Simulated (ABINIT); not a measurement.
# A GW chain in ABINIT: BeTe (F-43m)

Aim: the G0W0 gap of BeTe (F-43m) on PBE, step by step.

Calculated with ABINIT 10.8.3; PBE and many-body steps on it, plane waves.

**The experiments to reproduce.**

- Gap 2.7 eV: absolute (indirect, Gamma to X) gap; bulk crystal (quoted from earlier experiment) (quoted in “The band structure of BeTe - a combined experimental and theoretical study”, 1997, arxiv:cond-mat/9712266).

- Gap 2.8 eV: absolute (indirect, Gamma to X) gap, second literature value; film (quoted from earlier experiment) (quoted in “The band structure of BeTe - a combined experimental and theoretical study”, 1997, arxiv:cond-mat/9712266).

Most raw output is cut from this account.

## 1. Starting point

The structure is cubic, space group F-43m (No. 216). Conventional cell: a = 5.663 Å, b = 5.663 Å, c = 5.663 Å, α = 90.00°, β = 90.00°, γ = 90.00°. Nearest to Be lie 4 Te at 2.45 Å. Nearest to Te lie 4 Be at 2.45 Å. Farther neighbours and most contacts between anions are not listed.

The cell and positions are those that the Materials Project relaxed with its own functionals (PBE, PBE+U or r2SCAN), kept fixed. Spin-orbit coupling is left out unless a step names it.

## 2. Ground state

This step: ABINIT 10.8.3; DFT, PBE, plane waves, norm-conserving pseudopotentials.

The ground-state density comes first.

File run.abi:

```
acell 3*1.0 Angstrom
rprim 
  -0.000000000000 2.831458787600 2.831458787600
  2.831458787600 0.000000000000 2.831458787600
  2.831458787600 2.831458787600 0.000000000000
ntypat 2
znucl 4 52
natom 2
typat 1 2
xred 
  0.000000000000 0.000000000000 0.000000000000
  0.750000000000 0.750000000000 0.750000000000
pp_dirpath "pseudos"
pseudos "Be.upf, Te.upf"
ecut 38
ngkpt 6 6 6
nshiftk 1
shiftk 0 0 0
kptopt 1
chksymbreak 0
nband 15
occopt 1
tolvrs 1e-10
nstep 60
prtwf 0
optforces 0
optstress 0
indata_prefix "in"
outdata_prefix "out"
tmpdata_prefix "tmp"
```

Command:

```sh
$ OMP_NUM_THREADS=1 mpirun -n 8 abinit run.abi > log
```

Elapsed: 5.3 s, on 8 MPI ranks of Arm Neoverse V2, shared host; peak memory 0.61 GiB; 42 s of CPU time.

Numbers from this step:

| Property | Result |
| --- | --- |
| total energy | -3233.7959 eV |
| gap | 2.028 eV |
| k of the valence top | 0, 0, 0 |
| k of the conduction bottom | 0.5, 0.5, 0 |
| least direct gap | 3.657 eV |

The gap is indirect, with the least direct gap 1.63 eV higher.

## 3. Bands along the symmetry lines

Levels along a band path, at the cheap level, show where the edges lie and whether the meshes to come will hold them.

File run.abi:

```
acell 3*1.0 Angstrom
rprim 
  -0.000000000000 2.831458787600 2.831458787600
  2.831458787600 0.000000000000 2.831458787600
  2.831458787600 2.831458787600 0.000000000000
ntypat 2
znucl 4 52
natom 2
typat 1 2
xred 
  0.000000000000 0.000000000000 0.000000000000
  0.750000000000 0.750000000000 0.750000000000
pp_dirpath "pseudos"
pseudos "Be.upf, Te.upf"
ecut 38
iscf -2
irdden 1
kptopt 0
nkpt 50
kpt 
  0.00000000 0.00000000 0.00000000
  -0.06250000 -0.06250000 0.00000000
  -0.12500000 -0.12500000 0.00000000
  -0.18750000 -0.18750000 0.00000000
  -0.25000000 -0.25000000 0.00000000
  -0.31250000 -0.31250000 0.00000000
  -0.37500000 -0.37500000 0.00000000
  -0.43750000 -0.43750000 0.00000000
  -0.50000000 -0.50000000 0.00000000
  -0.48437500 -0.48437500 0.03125000
  -0.46875000 -0.46875000 0.06250000
  -0.45312500 -0.45312500 0.09375000
  -0.43750000 -0.43750000 0.12500000
  -0.42187500 -0.42187500 0.15625000
  -0.40625000 -0.40625000 0.18750000
  -0.39062500 -0.39062500 0.21875000
  -0.37500000 -0.37500000 0.25000000
  -0.37500000 0.00000000 0.37500000
  -0.32812500 0.00000000 0.32812500
  -0.28125000 0.00000000 0.28125000
  -0.23437500 0.00000000 0.23437500
  -0.18750000 0.00000000 0.18750000
  -0.14062500 0.00000000 0.14062500
  -0.09375000 0.00000000 0.09375000
  -0.04687500 0.00000000 0.04687500
  0.00000000 0.00000000 0.00000000
  0.00000000 0.00000000 0.06250000
  0.00000000 0.00000000 0.12500000
  0.00000000 0.00000000 0.18750000
  0.00000000 0.00000000 0.25000000
  0.00000000 0.00000000 0.31250000
  0.00000000 0.00000000 0.37500000
  0.00000000 0.00000000 0.43750000
  -0.00000000 -0.00000000 0.50000000
  -0.06250000 -0.03125000 0.46875000
  -0.12500000 -0.06250000 0.43750000
  -0.18750000 -0.09375000 0.40625000
  -0.25000000 -0.12500000 0.37500000
  -0.31250000 -0.15625000 0.34375000
  -0.37500000 -0.18750000 0.31250000
  -0.43750000 -0.21875000 0.28125000
  -0.50000000 -0.25000000 0.25000000
  -0.50000000 -0.28125000 0.21875000
  -0.50000000 -0.31250000 0.18750000
  -0.50000000 -0.34375000 0.15625000
  -0.50000000 -0.37500000 0.12500000
  -0.50000000 -0.40625000 0.09375000
  -0.50000000 -0.43750000 0.06250000
  -0.50000000 -0.46875000 0.03125000
  -0.50000000 -0.50000000 0.00000000
istwfk *1
nband 17
nbdbuf 2
tolwfr 1e-08
nstep 40
prtwf 0
prtvol 0
indata_prefix "in"
outdata_prefix "out"
tmpdata_prefix "tmp"
```

Run time: 6.9 s. Hardware: 8 MPI ranks; peak memory 0.54 GiB; 54 s of CPU time.

Numbers from this step:

| Item | Value |
| --- | --- |
| gap | 2.028 eV |
| k of the valence top | 0, 0, 0 |
| k of the conduction bottom | -0.5, -0.5, 0 |
| least direct gap | 3.657 eV |

The gap is 2.028 eV, as in the run before at this level.

Electronic bands along the path, in eV, zero at the top of the highest filled band:

```
    point  band 7  band 8  band 9  band 10  band 11  band 12  band 13  band 14
        Γ  -12.19    0.00    0.00     0.00     3.66     3.66     3.66     3.72
  halfway  -11.47   -2.86   -1.63    -1.63     2.65     4.42     6.45     6.45
        X  -10.42   -5.01   -2.57    -2.57     2.03     2.71     9.68     9.68
  halfway  -10.41   -4.91   -3.06    -2.47     2.36     3.38     9.09     9.15
        U  -10.44   -4.67   -3.78    -2.17     2.75     5.30     7.89     8.17
jump to K  -10.44   -4.67   -3.78    -2.17     2.75     5.30     7.89     8.17
  halfway  -11.41   -3.47   -2.20    -0.65     4.06     4.70     5.22     6.29
        Γ  -12.19    0.00    0.00     0.00     3.66     3.66     3.66     3.72
  halfway  -11.65   -3.26   -0.65    -0.65     3.30     4.52     4.52     7.00
        L  -10.89   -5.42   -1.10    -1.10     3.06     4.63     4.63     7.93
  halfway  -10.66   -5.01   -2.83    -1.85     4.21     4.43     6.68     7.78
        W  -10.39   -4.50   -3.60    -3.12     5.30     5.58     5.62     6.17
  halfway  -10.40   -4.82   -3.05    -2.87     3.06     3.67     8.26     8.44
        X  -10.42   -5.01   -2.57    -2.57     2.03     2.71     9.68     9.68
```

## 4. Empty states on the mesh, 4×4×4 mesh, 136 bands

The sums over transitions need many empty states on a uniform mesh; this step solves for them.

File run.abi:

```
acell 3*1.0 Angstrom
rprim 
  -0.000000000000 2.831458787600 2.831458787600
  2.831458787600 0.000000000000 2.831458787600
  2.831458787600 2.831458787600 0.000000000000
ntypat 2
znucl 4 52
natom 2
typat 1 2
xred 
  0.000000000000 0.000000000000 0.000000000000
  0.750000000000 0.750000000000 0.750000000000
pp_dirpath "pseudos"
pseudos "Be.upf, Te.upf"
ecut 38
ngkpt 4 4 4
nshiftk 1
shiftk 0 0 0
kptopt 1
chksymbreak 0
irdden 1
istwfk *1
nband 136
prtvol 0
optdriver 6
gwr_task "HDIAGO"
paral_kgb 0
occopt 1
indata_prefix "in"
outdata_prefix "out"
tmpdata_prefix "tmp"
```

Elapsed: 29 s, on 8 MPI ranks; peak memory 5.5 GiB; 3.8 min of CPU time.

Numbers from this step:

```yaml
gap: 2.028 eV
k_of_the_valence_top: 0, 0, 0
k_of_the_conduction_bottom: 0.5, 0.5, 0
least_direct_gap: 3.658 eV
k_points_computed: 8
lowest_point_of_the_top_converged_band_above_the_valence_top: 97.8403 eV
```

On this mesh the gap is 2.028 eV.

## 5. Screening, 4×4×4 mesh, 128 bands, screening to 163.3 eV

The RPA dielectric matrix is built and inverted for each q.

This step: RPA screening on PBE, plane waves, norm-conserving pseudopotentials.

run.abi: that of step 4 with these lines changed.

```diff
@@ -20,10 +20,11 @@
 chksymbreak 0
-irdden 1
 istwfk *1
-nband 136
-prtvol 0
-optdriver 6
-gwr_task "HDIAGO"
-paral_kgb 0
 occopt 1
+irdwfk 1
+optdriver 3
+nband 128
+ecuteps 6
+inclvkb 2
+awtr 1
+symchi 1
 indata_prefix "in"
```

Run time: 12 s. Hardware: 8 MPI ranks; peak memory 1.4 GiB.

This step gave:

```
ε∞ with local fields, on this mesh, along the program's q direction : 8.981
the same without local fields                                       : 10.26
plasma frequency                                                    : 24.65 eV
plane waves in the screening matrix                                 : 181
```

Local fields lower ε∞ by 12 %. On a Γ-centred mesh this coarse the value itself is usually too large, while a short band sum pulls it down.

## 6. Self-energy, 4×4×4 mesh, 128 bands, screening to 163.3 eV

The self-energy is evaluated for the states that the input lists, and the levels follow from it, in one-shot runs by the linearised quasiparticle equation.

This step: G0W0 on PBE, plane waves, norm-conserving pseudopotentials.

run.abi: that of step 5 with these lines changed.

```diff
@@ -23,8 +23,17 @@
 irdwfk 1
-optdriver 3
+optdriver 4
 nband 128
+gwcalctyp 0
+ecutsigx 38
+symsigma 1
+nkptgw 2
+kptgw 
+  0.0000000000 0.0000000000 0.0000000000
+  0.5000000000 0.5000000000 0.0000000000
+bdgw 
+  8 13
+  9 12
 ecuteps 6
-inclvkb 2
-awtr 1
-symchi 1
+irdscr 1
+ppmodel 1
 indata_prefix "in"
```

Run time: 4.6 s. Hardware: 8 MPI ranks; peak memory 1.2 GiB.

This step gave:

```yaml
g0w0_gap_on_the_points_computed: 3.362 eV
starting_gap_on_the_mesh: 2.028 eV
k_of_the_valence_top: 0, 0, 0
k_of_the_conduction_bottom: 0.5, 0.5, 0
z_at_the_valence_top: 0.801
z_at_the_conduction_bottom: 0.814
least_direct_g0w0_gap_on_the_computed_points: 5.269 eV
```

The gap on the mesh goes from 2.03 eV to 3.36 eV, a correction of +1.33 eV.

Limits: finite bands, cutoff and mesh; exchange with frozen shells missing; no spin-orbit coupling; coarse k mesh. v1 is the top filled band, c1 the lowest empty one. Levels before and after the correction, in eV, zero at the valence-band top of each column:

```
           conduction bottom  valence top
Kohn-Sham               2.03         0.00
     G0W0               3.36         0.00
```

```
                       level  energy (eV)
Kohn-Sham            Γ v3-v1        0.000
Kohn-Sham            Γ c1-c3        3.658
Kohn-Sham  (0.5 0.5 0) v2-v1       -2.574
Kohn-Sham     (0.5 0.5 0) c1        2.028
Kohn-Sham     (0.5 0.5 0) c2        2.714
     G0W0            Γ v3-v1        0.000
     G0W0            Γ c1-c3        5.269
     G0W0  (0.5 0.5 0) v2-v1       -2.584
     G0W0     (0.5 0.5 0) c1        3.362
     G0W0     (0.5 0.5 0) c2        4.192
```

## 7. Where the time went

Times are wall times on 8 MPI ranks of Arm Neoverse V2, shared host, good to a factor of about two.

```
                          step   time  share  memory (GiB)
                  ground state  5.3 s    9 %          0.61
bands along the symmetry lines  6.9 s   12 %          0.54
      empty states on the mesh   29 s   50 %           5.5
                     screening   12 s   21 %           1.4
                   self-energy  4.6 s    8 %           1.2
```

## 8. Results

* PBE gap: 2.03 eV, indirect
* G0W0 gap on the mesh: 3.36 eV
* GW settings: 4×4×4 mesh, 128 bands, screening to 163.3 eV, Godby-Needs plasmon pole
* known limits: not at the basis limit; exchange with frozen shells missing; no spin-orbit coupling; coarse k mesh

G0W0 moves the gap on the mesh from 2.03 eV to 3.36 eV (+1.33 eV), with Z of 0.80 and 0.81 at the edges. Local fields lower the RPA ε∞ on this mesh from 10.26 to 8.98; a Γ-centred mesh this coarse tends to raise both, most where the direct gap is narrow, while a short band sum lowers them. Only 2 of the mesh's irreducible points were corrected, so a valley elsewhere could overtake. The dearest step here is «empty states on the mesh». Against experiment, by G0W0@PBE: the gap of 3.36 eV lies +0.66 eV from the measured 2.7 eV (indirect, quoted 1997); the gap of 3.36 eV lies +0.56 eV from the measured 2.8 eV (indirect, quoted 1997). The calculation has static nuclei and no excitons; a measured gap holds zero-point and thermal motion, which mostly lowers it. With atoms this heavy the missing spin-orbit coupling can matter too. Bands and cutoff are finite, so the gap is not at the basis limit. The miss can reach some tenths of an eV and take either sign; the mesh is an error of its own. In the G0W0 run levels were corrected at 2 k points alone, so a gap called «on the mesh» is the least over those, and an edge elsewhere would be missed. The 4×4×4 mesh is coarse for this cell, which bears on the long-range parts of exchange and screening. The norm-conserving file of at least one element keeps a d shell over frozen s and p shells of the same row. Exchange with those shells is missing from the self-energy, an error of 0.3 to 0.9 eV in cases checked, whose sign depends on which edge lies on those atoms.

[Paths, hosts, dates, memory and timing lines, banners, echoed tables and standing remarks are left out of the program output.]

[Logs are printed without paths, hosts, clocks, repeated set-up lines and the standing remarks that a program may print on its own settings, such as how far it seeks lower states.]

[Runs of the session that timed out or met a known fault of the program may be left out.]

[Hosts, paths, dates, database ids (printed as entryN), source tags and the programs' standing remarks are cut or masked in the printed files.]

[G0W0 gaps are taken among the corrected bands and points alone; a level outside them can change the order at an edge.]

[Where the unnamed code stands beside ABINIT at settings called matched, ABINIT's density can come from a denser mesh and the files from another edition; pairs whose starting gaps differed by over 0.03 eV were left out, so agreement reads better than it is.]
